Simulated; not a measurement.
**PbSe (Clausthalite): the PBE gap against the k mesh of the density**

Wanted: the cheapest k mesh of the density that holds the PBE gap of PbSe (Clausthalite).

Calculated with an electronic-structure code; DFT, PBE, plane waves, PAW; PAW set soft_1.

### 1. The structure

It takes space group Fm-3m (No. 225, cubic). Conventional cell: a = 6.121 Å, b = 6.121 Å, c = 6.121 Å, α = 90.00°, β = 90.00°, γ = 90.00°. Pb has 6 Se at 3.06 Å nearest. Nearest to Se lie 6 Pb at 3.06 Å. Farther neighbours and most contacts between anions are not listed.

The cell and positions come from the Crystallography Open Database and are kept as given unless a step says otherwise. Spin-orbit coupling is left out unless a step names it.

### 2. k mesh of the density: 2×2×2

Input file input.yaml:

```yaml
crystal:
  lattice:
    - [0.0, 3.06065, 3.06065]
    - [3.06065, 0.0, 3.06065]
    - [3.06065, 3.06065, 0.0]
  atoms:
    - { symbol: Pb, position: [0.0, 0.0, 0.0] }
    - { symbol: Se, position: [0.5, 0.5, 0.5] }
kpoints:
  mp_grid: { grid: [2, 2, 2] }
  band_path:
    path:
      - [0.0, 0.0, 0.0]
      - [0.5, 0.0, 0.5]
      - [0.625, 0.25, 0.625]
      - [0.375, 0.375, 0.75]
      - [0.5, 0.5, 0.5]
      - [0.5, 0.25, 0.75]
    npoints: 1
hamiltonian:
  xc: pbe
  pseudopotentials: { kind: paw, paw: { folder: soft_1 } }
scf:
  occupations: { method: fixed }
  n_extra_bands: 4
output:
  eigenvalues: true
```

On the command line:

```
$ dft run input.yaml --threads 3 --pin off --max-ram 92160MiB --backend cuda --events-out ev --progress --plain --runs-dir out --devices 1 --max-vram 13GiB
```

Numbers of over 12 decimals in the logs are rounded to 6 here.

What it wrote:

```text
scf.n_extra_bands = 4 over 15 filled bands (N_el = 30.0): the run solves 19 bands
GPUs: using 1 of 1 available (devices: 1).
Engine: dft, x86_64-unknown-linux-gnu
Pseudopotentials: kind: paw
Pseudopotential: Pb, paw, valence charge 14, recommended cutoff 420 eV (normal), soft_1/Pb.paw
Pseudopotential: Se, paw, valence charge 16, recommended cutoff 420 eV (normal), soft_1/Se.paw
Functional definition: PBE
  parameter kappa = 0.804
  parameter beta = 0.066725
  exchange = pbe_x(kappa = kappa, mu = beta*pi^2/3)
  correlation = pbe_c(beta = beta)
device memory: the entry about to start is reckoned to put 1.5 GiB on a device that reports 43.2 GiB free (of which the cap on the GPU budget leaves the run 13.0 GiB)
GPU FFT provider: cuFFT
GPU libraries: cuBLAS 13.8.2, cuFFT 12.4.0, cuSOLVER 12.3.4
Crystal: 2 atoms, lattice volume = 57.342 Å³
Basis set: ecut = 420 eV, 1139 PW (Γ)
Bands: 19, of which v1, the nominal top of the filled ones, is band 15 counted from 1 (14 counted from 0)
Symmetry: 48 space group operations
Space group: Fm-3m (ITA 225), of the structure as read, at distance tolerance 3.9e-5 Å
k-points: 3 of 8
Non-local potential: Pb, projectors of the file, l = 0: 2, l = 1: 2, l = 2: 2, l = 3: 1
Non-local potential: Se, projectors of the file, l = 0: 2, l = 1: 2, l = 2: 3, l = 3: 1
PAW form: soft (Blöchl's): semilocal exchange-correlation on the pseudo side does not see the compensation charge
PAW one-centre angular grid: Pb, 590 points (default); XC on 64 Gauss nodes
PAW one-centre angular grid: Se, 590 points (default); XC on 64 Gauss nodes
Initial density: superposition of atomic densities (chi_scale 0.1, normalization cell, long waves kept (reshape's long-wave potential 0.00 eV rms))
Initial wavefunctions: pseudopotential atomic-orbital guess
GPU buffer pool allocated for 27000 grid points (all kernels)
GPU transforms: local potential and band sums: pruned to the plane-wave sphere, on 30×30×30
Functional: x = pbe(κ = 0.804, μ = 0.219515), c = pbe(β = 0.066725)
SCF iter   1: F=—  HF=-17377.856577 eV  |F-HF|=—  |Δ(HF+E_count)|=         —  Δρ=3.43e-2  dr2=1.28e0  ethr=3.10e-3  ⟨swp⟩=4.7  Hψ=223  notcnv=0  defer=3
preconditioner: auto → none  [insulator: Δε(μ)=0.450 eV  Ē_g=15.209 eV  n_scr=14 (ndim 8)  ℏωp=21.9 eV  f_vac=0.000  ε∞_Penn≈3.1]
SCF iter   2: F=—  HF=-17377.505626 eV  |F-HF|=—  |Δ(HF+E_count)|=   3.51e-1  Δρ=2.36e-2  dr2=5.67e-1  ethr=3.10e-3  ⟨swp⟩=2.3  Hψ=105  notcnv=0  defer=4
SCF iter   3: F=—  HF=-17377.522675 eV  |F-HF|=—  |Δ(HF+E_count)|=   1.70e-2  Δρ=1.57e-2  dr2=2.05e-1  ethr=1.89e-3  ⟨swp⟩=2.0  Hψ=81  notcnv=0  defer=4
SCF iter   4: F=—  HF=-17377.496228 eV  |F-HF|=—  |Δ(HF+E_count)|=   2.64e-2  Δρ=8.19e-3  dr2=5.31e-2  ethr=6.84e-4  ⟨swp⟩=2.0  Hψ=74  notcnv=0  defer=2
SCF iter   5: F=—  HF=-17377.493014 eV  |F-HF|=—  |Δ(HF+E_count)|=   3.21e-3  Δρ=3.70e-3  dr2=1.12e-2  ethr=1.77e-4  ⟨swp⟩=2.3  Hψ=74  notcnv=0  defer=4
SCF iter   6: F=—  HF=-17377.492084 eV  |F-HF|=—  |Δ(HF+E_count)|=   9.30e-4  Δρ=2.21e-3  dr2=3.96e-3  ethr=3.74e-5  ⟨swp⟩=2.0  Hψ=82  notcnv=0  defer=3
SCF iter   7: F=—  HF=-17377.491815 eV  |F-HF|=—  |Δ(HF+E_count)|=   2.69e-4  Δρ=1.18e-3  dr2=1.17e-3  ethr=1.32e-5  ⟨swp⟩=2.0  Hψ=66  notcnv=0  defer=3
SCF iter   8: F=—  HF=-17377.491702 eV  |F-HF|=—  |Δ(HF+E_count)|=   1.13e-4  Δρ=3.33e-4  dr2=8.92e-5  ethr=3.89e-6  ⟨swp⟩=2.0  Hψ=80  notcnv=0  defer=3
SCF iter   9: F=—  HF=-17377.491700 eV  |F-HF|=—  |Δ(HF+E_count)|=   1.28e-6  Δρ=3.50e-5  dr2=1.11e-6  ethr=2.97e-7  ⟨swp⟩=2.0  Hψ=72  notcnv=0  defer=1
SCF iter  10: F=—  HF=-17377.491700 eV  |F-HF|=—  |Δ(HF+E_count)|=   2.00e-7  Δρ=1.47e-5  dr2=1.84e-7  ethr=3.69e-9  ⟨swp⟩=2.3  Hψ=97  notcnv=0  defer=1
SCF iter  11: F=-17377.491700 eV  HF=-17377.491700 eV  |F-HF|=1.02e-10  |Δ(HF+E_count)|=   3.15e-8  Δρ=5.07e-7  dr2=8.28e-11  ethr=3.33e-10  ⟨swp⟩=5.3  Hψ=236  notcnv=0
SCF 1 converged in 11 iterations: F = -17377.491700 eV  dr2 = 8.28e-11
[...]
device memory: the entry about to start is reckoned to put 0.9 GiB on a device that reports 48.1 GiB free (of which the cap on the GPU budget leaves the run 13.0 GiB)
NSCF: frozen V_eff on 6 k-points
SCF converged after 11 iterations
Free energy (F): -17377.491700 eV
Harris-Foulkes:  -17377.491700 eV  (|F-HF|=1.02e-10)
Internal energy: -17377.491700 eV  (E = F + TS)
E sigma→0 (E₀):  -17377.491700 eV
Fermi energy:    9.245726 eV
--- Per-component energies (eV) ---
  E_band       = -415.018607
  E_kinetic    = 406.673839
  E_local      = -3729.824417  (includes V_loc(G=0)·N_el)
  E_nonlocal   = -50.011817
  E_hartree    = 1820.055697
  E_xc         = -294.156327
  E_vxc        = -232.091654  (∫ρ·V_xc dr)
  E_paw        = -12518.521046  (= ΣΔE_a)
  E_vpaw       = -449.875477  (= ΣTr[D̂ρ^β])
  E_aug_tail   = -0.000372  (compensation charges beyond the density's cutoff)
  E_ewald      = -3011.707258
  E_smearing   = -0.000000  (= −TS)
  E_closure    = -0.000000  (closes the sum)
  Σ components = -17377.491700   (vs F -17377.491700, Δ=0.00e0)
--- Band table (eV) ---
  k-point 0: bands = [... 11 lower, 2.7551, 7.4720, 7.4720, 7.4720, 13.6701, 13.6701, 13.6701, 15.5961]
  k-point 1: bands = [... 11 lower, 0.0920, 7.9361, 7.9361, 9.2457, 9.3377, 10.6320, 10.6320, 17.7253]
  k-point 2: bands = [... 11 lower, 1.4713, 4.1909, 6.0154, 6.0154, 12.7552, 14.7218, 14.7218, 15.3394]
```

Wall time 4 s (1 × NVIDIA H100 80GB HBM3 (shared by 6 runs) with 3 threads of AMD EPYC 7R13 (Zen 3), shared host); peak memory 0.88 GiB; 4 s of CPU time.

The column dr2 measures how far the density is from self-consistency, as an energy; F and HF (Harris–Foulkes) agree once it is small.

This step gave:

| Item | Value |
| --- | --- |
| gap | 0.09198 eV |
| valence top at | L |
| conduction bottom at | L |
| least direct gap | 0.09198 eV |

The gap is direct, at (0.500, 0.500, 0.500).

### 3. k mesh of the density: 4×4×4

input.yaml, as its differences from that of step 2:

```diff
@@ -9,3 +9,3 @@
 kpoints:
-  mp_grid: { grid: [2, 2, 2] }
+  mp_grid: { grid: [4, 4, 4] }
   band_path:
```

What it wrote:

```text
[...]
GPUs: using 1 of 1 available (devices: 1).
[...]
GPU FFT provider: cuFFT
GPU libraries: cuBLAS 13.8.2, cuFFT 12.4.0, cuSOLVER 12.3.4
Crystal: 2 atoms, lattice volume = 57.342 Å³
Basis set: ecut = 420 eV, 1139 PW (Γ)
Bands: 19, of which v1, the nominal top of the filled ones, is band 15 counted from 1 (14 counted from 0)
[... 1 set-up line as in the run before ...]
[...]
k-points: 8 of 64
[...]
Fermi energy:    8.952970 eV
[...]
--- Band table (eV; the first three rows and the last of 8) ---
  k-point 0: bands = [... 11 lower, 2.6486, 7.0751, 7.0751, 7.0751, 13.6708, 13.6708, 13.6708, 15.4792]
  k-point 1: bands = [... 11 lower, 1.3844, 7.2357, 7.2357, 7.9069, 11.1170, 11.8727, 11.8727, 15.4851]
  k-point 2: bands = [... 11 lower, 0.1519, 7.4827, 7.4827, 8.9530, 9.2475, 10.6578, 10.6578, 17.4956]
  k-point 7: bands = [... 11 lower, 0.9390, 4.7249, 4.7249, 8.1583, 10.8488, 13.9029, 13.9029, 16.6873]
[key lines of the parts left out:]
SCF converged after 7 iterations
Free energy (F): -17379.022192 eV
```

Wall time 6.8 s (1 × NVIDIA H100 80GB HBM3 (shared by 6 runs) with 3 threads); peak memory 0.88 GiB.

This step gave:

```yaml
gap: 0.2946 eV
valence_top_at: L
conduction_bottom_at: L
least_direct_gap: 0.2946 eV
```

The gap is 0.295 eV, +0.203 eV from the run before at this level.

### 4. k mesh of the density: 6×6×6 (the default)

input.yaml, the sections that differ from step 3:

```yaml
kpoints:
  mp_grid: { grid: [6, 6, 6] }
  band_path:
    path:
      - [[0.0, 0.0, 0.0], [0.5, 0.0, 0.5], [0.625, 0.25, 0.625]]
      - [[0.375, 0.375, 0.75], [0.0, 0.0, 0.0], [0.5, 0.5, 0.5], [0.5, 0.25, 0.75], [0.5, 0.0, 0.5]]
    npoints: 10
scf:
  occupations: { method: fermi_dirac, width: 0.02 }
  n_extra_bands: 4
output:
  eigenvalues: true
  write_density: true
  write_potential: true
  elf: true
  volumetric_format: npy
# crystal, hamiltonian: as in step 3
```

What it wrote:

```text
[...]
GPUs: using 1 of 1 available (devices: 1).
[...]
GPU FFT provider: cuFFT
GPU libraries: cuBLAS 13.8.2, cuFFT 12.4.0, cuSOLVER 12.3.4
Crystal: 2 atoms, lattice volume = 57.342 Å³
Basis set: ecut = 420 eV, 1139 PW (Γ)
Bands: 19, of which v1, the nominal top of the filled ones, is band 15 counted from 1 (14 counted from 0)
[... 1 set-up line as in the run before ...]
[...]
k-points: 16 of 216
[...]
Fermi energy:    9.102290 eV
[...]
--- Band table (eV; the first three rows and the last of 16) ---
  k-point 0: bands = [... 11 lower, 2.6507, 7.0756, 7.0756, 7.0756, 13.6721, 13.6721, 13.6721, 15.4801]
  k-point 1: bands = [... 11 lower, 1.9935, 7.1483, 7.1483, 7.5270, 12.0901, 12.6210, 12.6210, 15.2814]
  k-point 2: bands = [... 11 lower, 0.7865, 7.3445, 7.3445, 8.2829, 10.3005, 11.2414, 11.2414, 16.0478]
  k-point 15: bands = [... 11 lower, 1.0770, 4.3287, 5.1800, 7.3206, 11.9140, 13.3348, 14.4457, 15.5146]
[key lines of the parts left out:]
SCF converged after 7 iterations
Free energy (F): -17379.035070 eV
```

Run time: 5.1 s. Hardware: 1 × NVIDIA H100 80GB HBM3 (shared by 6 runs) with 3 threads; peak memory 0.9 GiB; 4.3 s of CPU time.

Numbers from this step:

| Item | Value |
| --- | --- |
| gap | 0.2953 eV |
| valence top at | L |
| conduction bottom at | L |
| least direct gap | 0.2953 eV |

The gap is 0.295 eV, +0.001 eV from the run before at this level.

### 5. k mesh of the density: 10×10×10

input.yaml, the sections that differ from step 4:

```yaml
kpoints:
  mp_grid: { grid: [10, 10, 10] }
  band_path:
    path:
      - [0.0, 0.0, 0.0]
      - [0.5, 0.0, 0.5]
      - [0.625, 0.25, 0.625]
      - [0.375, 0.375, 0.75]
      - [0.5, 0.5, 0.5]
      - [0.5, 0.25, 0.75]
    npoints: 1
scf:
  occupations: { method: fixed }
  n_extra_bands: 4
output:
  eigenvalues: true
# crystal, hamiltonian: as in step 4
```

What it wrote:

```text
[...]
GPUs: using 1 of 1 available (devices: 1).
[...]
GPU FFT provider: cuFFT
GPU libraries: cuBLAS 13.8.2, cuFFT 12.4.0, cuSOLVER 12.3.4
Crystal: 2 atoms, lattice volume = 57.342 Å³
Basis set: ecut = 420 eV, 1139 PW (Γ)
Bands: 19, of which v1, the nominal top of the filled ones, is band 15 counted from 1 (14 counted from 0)
[... 1 set-up line as in the run before ...]
[...]
k-points: 47 of 1000
[...]
Fermi energy:    8.957498 eV
[...]
--- Band table (eV; the first three rows and the last of 47) ---
  k-point 0: bands = [... 11 lower, 2.6523, 7.0790, 7.0790, 7.0790, 13.6726, 13.6726, 13.6726, 15.4814]
  k-point 1: bands = [... 11 lower, 2.3916, 7.1052, 7.1052, 7.2638, 12.9135, 13.2062, 13.2062, 15.3380]
  k-point 2: bands = [... 11 lower, 1.7597, 7.1833, 7.1833, 7.6807, 11.6881, 12.3161, 12.3161, 15.3250]
  k-point 46: bands = [... 11 lower, 0.9917, 4.4772, 5.0008, 7.7917, 11.3034, 13.5631, 14.2425, 15.9353]
[key lines of the parts left out:]
SCF converged after 8 iterations
Free energy (F): -17379.031384 eV
```

Elapsed: 9.4 s, on 1 × NVIDIA H100 80GB HBM3 (shared by 6 runs) with 3 threads; peak memory 0.89 GiB; 13 s of CPU time.

This step gave:

```
gap                  : 0.2939 eV
valence top at       : L
conduction bottom at : L
least direct gap     : 0.2939 eV
```

The gap is 0.294 eV, −0.001 eV from the run before at this level.

### 6. The series

Differences are against the last row; a negative gap means that bands overlap, and a run with a band path holds that path's time. Times are wall times on 1 × NVIDIA H100 80GB HBM3 (shared by 6 runs) with 3 threads of AMD EPYC 7R13 (Zen 3), shared host, good to a factor of about two.

| k mesh of the density | gap (eV) | direct gap (eV) | gap error (eV) | energy error (meV/atom) | irreducible k | time |
| --- | --- | --- | --- | --- | --- | --- |
| 2×2×2 | 0.092 | 0.092 | −0.202 | +769.8 | 3 | 4 s |
| 4×4×4 | 0.295 | 0.295 | +0.001 | +4.6 | 8 | 6.8 s |
| 6×6×6 | 0.295 | 0.295 | +0.001 | −1.8 | 16 | 5.1 s |
| 10×10×10 | 0.294 | 0.294 | +0.000 | +0.0 | 47 | 9.4 s |

### 7. Results

| Property | Result |
| --- | --- |
| 2×2×2 | 0.092 eV |
| 4×4×4 | 0.295 eV |
| 6×6×6 | 0.295 eV |
| 10×10×10 | 0.294 eV |

In words: The gap holds to 0.02 eV from 4×4×4 on. At 2×2×2 the gap is off by −0.202 eV and the energy by +770 meV/atom. The gap is read over the mesh and added points near the edges, so meshes differ mainly through the density and, for a hybrid, the exchange operator.

[Paths, hosts, dates, memory and timing lines, banners, echoed tables and standing remarks are left out of the program output.]

[Logs are printed without paths, hosts, clocks, repeated set-up lines and the standing remarks that a program may print on its own settings, such as how far it seeks lower states.]

[Runs of the session that timed out or met a known fault of the program may be left out.]

[Cells called generated may have been cut or substituted from an entry of the Crystallography Open Database or the Materials Project.]

[Hosts, paths, dates, database ids (printed as entryN), source tags and the programs' standing remarks are cut or masked in the printed files.]
